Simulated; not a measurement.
**Preparing AlGaN2 (P3m1) as a host crystal**

Aim: the runs on the perfect crystal AlGaN2 (P3m1) that a defect calculation needs first.

Program: an electronic-structure code. Level of theory: plane-wave PAW DFT, PBEsol; relaxation of the defect-free supercell from random displacements, a test of the host's stability. Results are calculated unless marked as measured.

## Step 1: The starting structure

The cell holds 72 atoms: 18 Al, 18 Ga and 36 N. Cell: a = 9.440 Å, b = 9.440 Å, c = 10.193 Å, α = 90.0°, β = 90.0°, γ = 120.0°.

Structure file:

```xyz
72
Lattice="9.4401 0.0000 0.0000 -4.7200 8.1753 0.0000 0.0000 0.0000 10.1926" Properties=species:S:1:pos:R:3 pbc="T T T"
Al    0.0000    0.0000    5.0939
Ga    1.5733    0.9084    2.5339
N     1.5733    0.9084    0.5736
N     0.0000    0.0000    3.1959
Al    0.0000    0.0000   10.1902
Ga    1.5733    0.9084    7.6302
N     1.5733    0.9084    5.6700
N     0.0000    0.0000    8.2923
Al   -1.5733    2.7251    5.0939
Ga    0.0000    3.6335    2.5339
N     0.0000    3.6335    0.5736
N    -1.5733    2.7251    3.1959
Al   -1.5733    2.7251   10.1902
Ga    0.0000    3.6335    7.6302
N     0.0000    3.6335    5.6700
N    -1.5733    2.7251    8.2923
Al   -3.1467    5.4502    5.0939
Ga   -1.5733    6.3586    2.5339
N    -1.5733    6.3586    0.5736
N    -3.1467    5.4502    3.1959
Al   -3.1467    5.4502   10.1902
Ga   -1.5733    6.3586    7.6302
N    -1.5733    6.3586    5.6700
N    -3.1467    5.4502    8.2923
Al    3.1467    0.0000    5.0939
Ga    4.7200    0.9084    2.5339
N     4.7200    0.9084    0.5736
N     3.1467    0.0000    3.1959
Al    3.1467    0.0000   10.1902
Ga    4.7200    0.9084    7.6302
N     4.7200    0.9084    5.6700
N     3.1467    0.0000    8.2923
Al    1.5733    2.7251    5.0939
Ga    3.1467    3.6335    2.5339
N     3.1467    3.6335    0.5736
N     1.5733    2.7251    3.1959
Al    1.5733    2.7251   10.1902
Ga    3.1467    3.6335    7.6302
N     3.1467    3.6335    5.6700
N     1.5733    2.7251    8.2923
Al    0.0000    5.4502    5.0939
Ga    1.5733    6.3586    2.5339
N     1.5733    6.3586    0.5736
N     0.0000    5.4502    3.1959
Al    0.0000    5.4502   10.1902
Ga    1.5733    6.3586    7.6302
N     1.5733    6.3586    5.6700
N     0.0000    5.4502    8.2923
Al    6.2934    0.0000    5.0939
Ga    7.8667    0.9084    2.5339
N     7.8667    0.9084    0.5736
N     6.2934    0.0000    3.1959
Al    6.2934    0.0000   10.1902
Ga    7.8667    0.9084    7.6302
N     7.8667    0.9084    5.6700
N     6.2934    0.0000    8.2923
Al    4.7200    2.7251    5.0939
Ga    6.2934    3.6335    2.5339
N     6.2934    3.6335    0.5736
N     4.7200    2.7251    3.1959
Al    4.7200    2.7251   10.1902
Ga    6.2934    3.6335    7.6302
N     6.2934    3.6335    5.6700
N     4.7200    2.7251    8.2923
Al    3.1467    5.4502    5.0939
Ga    4.7200    6.3586    2.5339
N     4.7200    6.3586    0.5736
N     3.1467    5.4502    3.1959
Al    3.1467    5.4502   10.1902
Ga    4.7200    6.3586    7.6302
N     4.7200    6.3586    5.6700
N     3.1467    5.4502    8.2923
```

## Step 2: Defect free supercell relaxed from displaced atoms

The input displaces the atoms at random before the relaxation, so that it can leave a symmetric saddle if there is one.

pristine.rattled/input.yaml

```yaml
crystal:
  lattice:
    - [9.4400564763, 0.0, 0.0]
    - [-4.7200282382, 8.1753287217, 0.0]
    - [0.0, 0.0, 10.1926360246]
  atoms:
    - { symbol: Al, position: [0.0, 0.0, 0.4997645076] }
    - { symbol: Ga, position: [0.2222222222, 0.1111111111, 0.2486021516] }
    - { symbol: "N", position: [0.2222222222, 0.1111111111, 0.0562795248] }
    - { symbol: "N", position: [0.0, 0.0, 0.3135538208] }
    - { symbol: Al, position: [0.0, 0.0, 0.9997645076] }
    - { symbol: Ga, position: [0.2222222222, 0.1111111111, 0.7486021516] }
    - { symbol: "N", position: [0.2222222222, 0.1111111111, 0.5562795248] }
    - { symbol: "N", position: [0.0, 0.0, 0.8135538208] }
    - { symbol: Al, position: [0.0, 0.3333333333, 0.4997645076] }
    - { symbol: Ga, position: [0.2222222222, 0.4444444444, 0.2486021516] }
    - { symbol: "N", position: [0.2222222222, 0.4444444444, 0.0562795248] }
    - { symbol: "N", position: [0.0, 0.3333333333, 0.3135538208] }
    - { symbol: Al, position: [0.0, 0.3333333333, 0.9997645076] }
    - { symbol: Ga, position: [0.2222222222, 0.4444444444, 0.7486021516] }
    - { symbol: "N", position: [0.2222222222, 0.4444444444, 0.5562795248] }
    - { symbol: "N", position: [0.0, 0.3333333333, 0.8135538208] }
    - { symbol: Al, position: [0.0, 0.6666666667, 0.4997645076] }
    - { symbol: Ga, position: [0.2222222222, 0.7777777778, 0.2486021516] }
    - { symbol: "N", position: [0.2222222222, 0.7777777778, 0.0562795248] }
    - { symbol: "N", position: [0.0, 0.6666666667, 0.3135538208] }
    - { symbol: Al, position: [0.0, 0.6666666667, 0.9997645076] }
    - { symbol: Ga, position: [0.2222222222, 0.7777777778, 0.7486021516] }
    - { symbol: "N", position: [0.2222222222, 0.7777777778, 0.5562795248] }
    - { symbol: "N", position: [0.0, 0.6666666667, 0.8135538208] }
    - { symbol: Al, position: [0.3333333333, 0.0, 0.4997645076] }
    - { symbol: Ga, position: [0.5555555556, 0.1111111111, 0.2486021516] }
    - { symbol: "N", position: [0.5555555556, 0.1111111111, 0.0562795248] }
    - { symbol: "N", position: [0.3333333333, 0.0, 0.3135538208] }
    - { symbol: Al, position: [0.3333333333, 0.0, 0.9997645076] }
    - { symbol: Ga, position: [0.5555555556, 0.1111111111, 0.7486021516] }
    - { symbol: "N", position: [0.5555555556, 0.1111111111, 0.5562795248] }
    - { symbol: "N", position: [0.3333333333, 0.0, 0.8135538208] }
    - { symbol: Al, position: [0.3333333333, 0.3333333333, 0.4997645076] }
    - { symbol: Ga, position: [0.5555555556, 0.4444444444, 0.2486021516] }
    - { symbol: "N", position: [0.5555555556, 0.4444444444, 0.0562795248] }
    - { symbol: "N", position: [0.3333333333, 0.3333333333, 0.3135538208] }
    - { symbol: Al, position: [0.3333333333, 0.3333333333, 0.9997645076] }
    - { symbol: Ga, position: [0.5555555556, 0.4444444444, 0.7486021516] }
    - { symbol: "N", position: [0.5555555556, 0.4444444444, 0.5562795248] }
    - { symbol: "N", position: [0.3333333333, 0.3333333333, 0.8135538208] }
    - { symbol: Al, position: [0.3333333333, 0.6666666667, 0.4997645076] }
    - { symbol: Ga, position: [0.5555555556, 0.7777777778, 0.2486021516] }
    - { symbol: "N", position: [0.5555555556, 0.7777777778, 0.0562795248] }
    - { symbol: "N", position: [0.3333333333, 0.6666666667, 0.3135538208] }
    - { symbol: Al, position: [0.3333333333, 0.6666666667, 0.9997645076] }
    - { symbol: Ga, position: [0.5555555556, 0.7777777778, 0.7486021516] }
    - { symbol: "N", position: [0.5555555556, 0.7777777778, 0.5562795248] }
    - { symbol: "N", position: [0.3333333333, 0.6666666667, 0.8135538208] }
    - { symbol: Al, position: [0.6666666667, 0.0, 0.4997645076] }
    - { symbol: Ga, position: [0.8888888889, 0.1111111111, 0.2486021516] }
    - { symbol: "N", position: [0.8888888889, 0.1111111111, 0.0562795248] }
    - { symbol: "N", position: [0.6666666667, 0.0, 0.3135538208] }
    - { symbol: Al, position: [0.6666666667, 0.0, 0.9997645076] }
    - { symbol: Ga, position: [0.8888888889, 0.1111111111, 0.7486021516] }
    - { symbol: "N", position: [0.8888888889, 0.1111111111, 0.5562795248] }
    - { symbol: "N", position: [0.6666666667, 0.0, 0.8135538208] }
    - { symbol: Al, position: [0.6666666667, 0.3333333333, 0.4997645076] }
    - { symbol: Ga, position: [0.8888888889, 0.4444444444, 0.2486021516] }
    - { symbol: "N", position: [0.8888888889, 0.4444444444, 0.0562795248] }
    - { symbol: "N", position: [0.6666666667, 0.3333333333, 0.3135538208] }
    - { symbol: Al, position: [0.6666666667, 0.3333333333, 0.9997645076] }
    - { symbol: Ga, position: [0.8888888889, 0.4444444444, 0.7486021516] }
    - { symbol: "N", position: [0.8888888889, 0.4444444444, 0.5562795248] }
    - { symbol: "N", position: [0.6666666667, 0.3333333333, 0.8135538208] }
    - { symbol: Al, position: [0.6666666667, 0.6666666667, 0.4997645076] }
    - { symbol: Ga, position: [0.8888888889, 0.7777777778, 0.2486021516] }
    - { symbol: "N", position: [0.8888888889, 0.7777777778, 0.0562795248] }
    - { symbol: "N", position: [0.6666666667, 0.6666666667, 0.3135538208] }
    - { symbol: Al, position: [0.6666666667, 0.6666666667, 0.9997645076] }
    - { symbol: Ga, position: [0.8888888889, 0.7777777778, 0.7486021516] }
    - { symbol: "N", position: [0.8888888889, 0.7777777778, 0.5562795248] }
    - { symbol: "N", position: [0.6666666667, 0.6666666667, 0.8135538208] }
basis:
  ecutwfc: 420
  xc_grid: 2
hamiltonian:
  xc: pbesol
kpoints:
  mp_grid: { grid: [1, 1, 1], shift: [0.25, 0.25, 0.25] }
scf:
  occupations: { method: fermi_dirac, width: 0.01 }
  max_iter: 80
output:
  forces: true
relax:
  f_tol: 0.01
  max_steps: 120
  random_displacement: { amplitude: 0.08, seed: 2378 }
checkpoint:
  write: "../pristine.rattled.run"
  compress: false
  write_wavefunctions: false
  write_every: 100000
```

Command:

```bash
$ dft run input.yaml --threads 4 --pin off --max-ram 7536MiB --backend cpu --events-out ev --progress --plain --runs-dir out
```

Numbers of over 12 decimals in the logs are rounded to 6 here.

What it wrote:

```text
[... repeated set-up lines and file paths are left out, and long positions are rounded to six places ...]
Engine: dft, aarch64-unknown-linux-gnu
Pseudopotentials: kind: paw
Pseudopotential: Al, paw, valence charge 3, recommended cutoff 420 eV (normal), Al.paw
Pseudopotential: Ga, paw, valence charge 13, recommended cutoff 420 eV (normal), Ga.paw
Pseudopotential: N, paw, valence charge 5, recommended cutoff 420 eV (normal), N.paw
Functional definition: PBEsol
  exchange = pbesol_x
  correlation = pbesol_c
Crystal: 72 atoms, lattice volume = 786.622 Å³
Basis set: ecut = 420 eV, 15335 PW (Γ), exchange–correlation on 128×128×144 points (8 copies of the dense FFT grid, shifted against one another)
Bands: 306, of which v1, the nominal top of the filled ones, is band 234 counted from 1 (233 counted from 0)
Symmetry: 1 space group operations
k-points: 1
Non-local potential: Al, projectors of the file, l = 0: 2, l = 1: 2, l = 2: 1
Non-local potential: Ga, projectors of the file, l = 0: 2, l = 1: 2, l = 2: 3, l = 3: 1
Non-local potential: N, projectors of the file, l = 0: 2, l = 1: 2, l = 2: 1
PAW form: soft (Blöchl's): semilocal exchange-correlation on the pseudo side does not see the compensation charge
PAW frozen core: Al, regenerated for the run's functional, and the local potential with it (the file was generated under x = pbe(κ = 0.804, μ = 0.219515), c = pbe(β = 0.066725))
PAW frozen core: Ga, regenerated for the run's functional, and the local potential with it (the file was generated under x = pbe(κ = 0.804, μ = 0.219515), c = pbe(β = 0.066725))
PAW frozen core: N, regenerated for the run's functional, and the local potential with it (the file was generated under x = pbe(κ = 0.804, μ = 0.219515), c = pbe(β = 0.066725))
PAW one-centre angular grid: Al, 110 points (default); XC on 64 Gauss nodes
PAW one-centre angular grid: Ga, 590 points (default); XC on 64 Gauss nodes
PAW one-centre angular grid: N, 110 points (default); XC on 64 Gauss nodes
Initial density: superposition of atomic densities (neutral atoms: chi_scale 0, normalization atom), corrected by the library's trained network
Initial wavefunctions: pseudopotential atomic-orbital guess
Functional: x = pbesol(κ = 0.804, μ = 0.123457), c = pbesol(β = 0.046)
SCF iter   1: F=—  HF=-90515.552095 eV  |F-HF|=—  |Δ(HF+E_count)|=         —  Δρ=1.32e-2  dr2=1.41e0  ethr=1.77e-3  ⟨swp⟩=6.0  Hψ=1110  notcnv=0  defer=52
preconditioner: auto → Resta (q_TF=auto, 2.502 Å⁻¹)  ε∞=4.4  [insulator: Δε(μ)=4.178 eV  Ē_g=15.479 eV  σ=0.010 eV  W_gap=1.00  n_scr=212 (ndim 8)  ℏωp=28.6 eV  f_vac=0.000  D(μ)=0.00/eV (n_scr^D=0)  ε∞_Penn≈4.4]
SCF iter   2: F=—  HF=-90515.201166 eV  |F-HF|=—  |Δ(HF+E_count)|=   3.51e-1  Δρ=4.71e-3  dr2=2.17e-1  ethr=3.02e-4  ⟨swp⟩=3.0  Hψ=458  notcnv=0  defer=67
SCF iter   3: F=—  HF=-90515.143626 eV  |F-HF|=—  |Δ(HF+E_count)|=   5.75e-2  Δρ=1.03e-3  dr2=9.13e-3  ethr=4.64e-5  ⟨swp⟩=2.0  Hψ=473  notcnv=0  defer=67
SCF iter   4: F=—  HF=-90515.142237 eV  |F-HF|=—  |Δ(HF+E_count)|=   1.39e-3  Δρ=4.51e-4  dr2=1.90e-3  ethr=1.95e-6  ⟨swp⟩=2.0  Hψ=474  notcnv=0  defer=67
SCF iter   5: F=—  HF=-90515.141551 eV  |F-HF|=—  |Δ(HF+E_count)|=   6.86e-4  Δρ=1.21e-4  dr2=2.09e-4  ethr=4.05e-7  ⟨swp⟩=2.0  Hψ=476  notcnv=0  defer=67
SCF iter   6: F=—  HF=-90515.141604 eV  |F-HF|=—  |Δ(HF+E_count)|=   5.32e-5  Δρ=2.71e-5  dr2=8.93e-6  ethr=4.47e-8  ⟨swp⟩=3.0  Hψ=540  notcnv=0  defer=67
SCF iter   7: F=-90515.141602 eV  HF=-90515.141602 eV  |F-HF|=1.37e-7  |Δ(HF+E_count)|=   2.36e-6  Δρ=6.67e-6  dr2=3.57e-7  ethr=5.34e-10  ⟨swp⟩=4.0  Hψ=790  notcnv=0
SCF 1 converged in 7 iterations: F = -90515.141602 eV  dr2 = 3.57e-7
  greatest PAW one-centre occupation: 0.996 electrons in one spin orbital (limit 2), on the Ga atom at site 5 (counted from 0), in its partial waves of l = 2
relax step   1: F+E_penalty+E_count = -90515.14160167 eV  Δ(F+E_penalty+E_count) = +0.000e0 eV  max|allowed force component| = 2.441e0 eV/Å  Δτ_max = 0.0000 Å  (7 SCF iters, dr2 threshold 2.50e-6 eV, accepted)
[...]
relax step   2: F+E_penalty+E_count = -90518.14024368 eV  Δ(F+E_penalty+E_count) = -2.999e0 eV  max|allowed force component| = 1.478e0 eV/Å  Δτ_max = 0.0742 Å  (6 SCF iters, dr2 threshold 1.00e-4 eV, accepted)
relax step   3: F+E_penalty+E_count = -90519.38416092 eV  Δ(F+E_penalty+E_count) = -1.244e0 eV  max|allowed force component| = 4.281e-2 eV/Å  Δτ_max = 0.0685 Å  (6 SCF iters, dr2 threshold 1.00e-4 eV, accepted)
relax step   4: F+E_penalty+E_count = -90519.38416263 eV  Δ(F+E_penalty+E_count) = -1.712e-6 eV  max|allowed force component| = 4.283e-2 eV/Å  Δτ_max = 0.0000 Å  (6 SCF iters, accepted)
relax step   5: F+E_penalty+E_count = -90519.37439888 eV  Δ(F+E_penalty+E_count) = +9.764e-3 eV  max|allowed force component| = 1.154e-1 eV/Å  Δτ_max = 0.0143 Å  (6 SCF iters, dr2 threshold 1.15e-7 eV, rejected (line search))
[...]
relax step   6: F+E_penalty+E_count = -90519.38538656 eV  Δ(F+E_penalty+E_count) = -1.224e-3 eV  max|allowed force component| = 9.629e-3 eV/Å  Δτ_max = 0.0045 Å  (6 SCF iters, accepted)
SCF converged after 6 iterations
Free energy (F): -90519.385387 eV
Harris-Foulkes:  -90519.385387 eV  (|F-HF|=8.73e-10)
Internal energy: -90519.385387 eV  (E = F + TS)
[...]
atom   3  N      0.00079569     0.00173613    -0.00016142
  atom   4  N      0.00069261     0.00157644    -0.00006089
  atom   5  Al     0.00094665    -0.00050104    -0.00560211
  atom   6  Ga    -0.00052675     0.00274558    -0.00963058
  atom   7  N      0.00128370    -0.00191649     0.00262850
  atom   8  N     -0.00227316    -0.00009022     0.00188190
  atom   9  Al     0.00223497    -0.00444287     0.00272599
  atom  10  Ga    -0.00054674     0.00302452    -0.00145738
  atom  11  N      0.00218890    -0.00318097    -0.00125472
  atom  12  N      0.00345867    -0.00021037     0.00141443
  atom  13  Al    -0.00112125     0.00211462    -0.00119421
  atom  14  Ga    -0.00397471    -0.00421990     0.00051690
  atom  15  N      0.00065777     0.00089714    -0.00172445
  atom  16  N      0.00171304    -0.00053430    -0.00324159
  atom  17  Al    -0.00021499     0.00252628     0.00128771
  atom  18  Ga     0.00219966     0.00152291    -0.00061181
  atom  19  N     -0.00438941     0.00113269    -0.00011418
  atom  20  N     -0.00015018    -0.00126668     0.00093317
  atom  21  Al     0.00139394    -0.00271103    -0.00068162
  atom  22  Ga     0.00107393    -0.00211122    -0.00020073
  atom  23  N     -0.00295659     0.00190541     0.00347953
  atom  24  N      0.00017385     0.00073802     0.00519342
[...]
atom  65  Al     0.00375585     0.00004870     0.00333462
  atom  66  Ga    -0.00062204    -0.00285834     0.00071968
  atom  67  N     -0.00089285    -0.00330486     0.00251543
  atom  68  N      0.00049970     0.00388007    -0.00117675
  atom  69  Al    -0.00182158    -0.00150667    -0.00325736
  atom  70  Ga     0.00051658    -0.00218880    -0.00859276
  atom  71  N     -0.00036370    -0.00157360     0.00651631
  atom  72  N      0.00023712     0.00305766     0.00293817
  max |Σ_I F_I| component: 4.24e-4 eV/Å
--- Relaxed structure (6 steps of the walk, 5 accepted, 0 SCFs on fresh bases) ---
  F+E_penalty+E_count = -90519.38538656 eV   max|allowed force component| = 9.629e-3 eV/Å
  atoms:
    - { symbol: Al, position: [-0.000871, -0.000323, 0.500212] }
    - { symbol: Ga, position: [0.221113, 0.110980, 0.249092] }
    - { symbol: N, position: [0.221527, 0.110602, 0.056944] }
    - { symbol: N, position: [-0.001120, -9.964448756411305e-5, 0.314016] }
    - { symbol: Al, position: [-0.000871, -0.000306, 1.000299] }
    - { symbol: Ga, position: [0.221105, 0.110978, 0.749160] }
    - { symbol: N, position: [0.221541, 0.110622, 0.556941] }
    - { symbol: N, position: [-0.001105, -8.383735005500604e-5, 0.814065] }
    - { symbol: Al, position: [-0.000838, 0.333072, 0.500262] }
    - { symbol: Ga, position: [0.221123, 0.444309, 0.249129] }
    - { symbol: N, position: [0.221555, 0.443970, 0.056960] }
    - { symbol: N, position: [-0.001117, 0.333261, 0.314049] }
    - { symbol: Al, position: [-0.000850, 0.333014, 1.000284] }
    - { symbol: Ga, position: [0.221159, 0.444371, 0.749104] }
    - { symbol: N, position: [0.221571, 0.443987, 0.556937] }
    - { symbol: N, position: [-0.001104, 0.333246, 0.814066] }
    - { symbol: Al, position: [-0.000892, 0.666333, 0.500272] }
    - { symbol: Ga, position: [0.221089, 0.777642, 0.249125] }
    - { symbol: N, position: [0.221551, 0.777276, 0.056953] }
    - { symbol: N, position: [-0.001122, 0.666588, 0.314051] }
    - { symbol: Al, position: [-0.000855, 0.666364, 1.000254] }
    - { symbol: Ga, position: [0.221119, 0.777679, 0.749097] }
    - { symbol: N, position: [0.221547, 0.777276, 0.556915] }
    - { symbol: N, position: [-0.001117, 0.666576, 0.814012] }
    - { symbol: Al, position: [0.332486, -0.000328, 0.500277] }
    - { symbol: Ga, position: [0.554443, 0.111005, 0.249154] }
    - { symbol: N, position: [0.554862, 0.110614, 0.056960] }
    - { symbol: N, position: [0.332201, -0.000122, 0.314074] }
    - { symbol: Al, position: [0.332427, -0.000345, 1.000295] }
    - { symbol: Ga, position: [0.554450, 0.111004, 0.749159] }
    - { symbol: N, position: [0.554911, 0.110635, 0.556944] }
    - { symbol: N, position: [0.332218, -0.000102, 0.814072] }
    - { symbol: Al, position: [0.332495, 0.333018, 0.500278] }
    - { symbol: Ga, position: [0.554463, 0.444351, 0.249135] }
    - { symbol: N, position: [0.554867, 0.443966, 0.056968] }
    - { symbol: N, position: [0.332222, 0.333217, 0.314066] }
    - { symbol: Al, position: [0.332456, 0.332985, 1.000263] }
    - { symbol: Ga, position: [0.554491, 0.444343, 0.749132] }
    - { symbol: N, position: [0.554901, 0.443950, 0.556943] }
    - { symbol: N, position: [0.332218, 0.333227, 0.814037] }
    - { symbol: Al, position: [0.332490, 0.666401, 0.500235] }
    - { symbol: Ga, position: [0.554494, 0.777719, 0.249148] }
    - { symbol: N, position: [0.554888, 0.777301, 0.056950] }
    - { symbol: N, position: [0.332222, 0.666563, 0.314032] }
    - { symbol: Al, position: [0.332468, 0.666359, 1.000287] }
    - { symbol: Ga, position: [0.554457, 0.777696, 0.749129] }
    - { symbol: N, position: [0.554878, 0.777308, 0.556934] }
    - { symbol: N, position: [0.332224, 0.666572, 0.814049] }
    - { symbol: Al, position: [0.665795, -0.000310, 0.500266] }
    - { symbol: Ga, position: [0.887801, 0.111037, 0.249150] }
[...]
- { symbol: Al, position: [0.665851, -0.000299, 1.000288] }
    - { symbol: Ga, position: [0.887801, 0.111008, 0.749070] }
[...]
- { symbol: Al, position: [0.665811, 0.332997, 0.500273] }
    - { symbol: Ga, position: [0.887785, 0.444353, 0.249153] }
    - { symbol: N, position: [0.888228, 0.443973, 0.056960] }
    - { symbol: N, position: [0.665565, 0.333217, 0.314062] }
    - { symbol: Al, position: [0.665805, 0.333015, 1.000322] }
    - { symbol: Ga, position: [0.887757, 0.444321, 0.749144] }
    - { symbol: N, position: [0.888189, 0.443936, 0.556940] }
    - { symbol: N, position: [0.665538, 0.333224, 0.814093] }
    - { symbol: Al, position: [0.665778, 0.666347, 0.500261] }
    - { symbol: Ga, position: [0.887783, 0.777683, 0.249098] }
    - { symbol: N, position: [0.888238, 0.777318, 0.056924] }
    - { symbol: N, position: [0.665549, 0.666555, 0.314053] }
    - { symbol: Al, position: [0.665811, 0.666361, 1.000293] }
    - { symbol: Ga, position: [0.887777, 0.777702, 0.749145] }
    - { symbol: N, position: [0.888207, 0.777310, 0.556909] }
    - { symbol: N, position: [0.665539, 0.666556, 0.814050] }
[key lines of the parts left out:]
Fermi energy:    10.356142 eV
```

It took 2.2 min on 4 threads of Arm Neoverse N1, shared host; peak memory 1.5 GiB; 7.1 min of CPU time.

The steps of the relaxation:

```
step  energy less that of the first step (eV)  largest force component (eV/Å)
   1                                   0.0000                          2.4411
   2                                  -2.9986                          1.4775
   3                                  -4.2426                          0.0428
   4                                  -4.2426                          0.0428
   5                                  -4.2328                          0.1154
   6                                  -4.2438                          0.0096
```

Relaxation step 5 was tried and not accepted.

The relaxation ends 59 meV an atom lower than the displaced start, with a largest force component of 0.0096 eV/Å.

## Step 3: What came out

| Item | Value |
| --- | --- |
| symmetric supercell less the displaced and relaxed one | 0.000 eV |

**Reading.** The energy fell by 4.244 eV from the randomly displaced start; the atoms end within 0.005 Å of the sites as typed, once the mean shift is taken out. The displaced cell ends within 0.01 eV of the symmetric one, so no lower structure shows in this supercell. All at zero temperature.

[Logs are printed without paths, hosts, clocks, repeated set-up lines and the standing remarks that a program may print on its own settings, such as how far it seeks lower states.]

[Hosts, paths, dates, database ids (printed as entryN), source tags and the programs' standing remarks are cut or masked in the printed files.]

[Runs of the host that timed out are not shown.]

[For some hosts the program warned that the k-mesh of the response run may be too coarse for force constants and the static dielectric constant; such warnings are not always shown.]
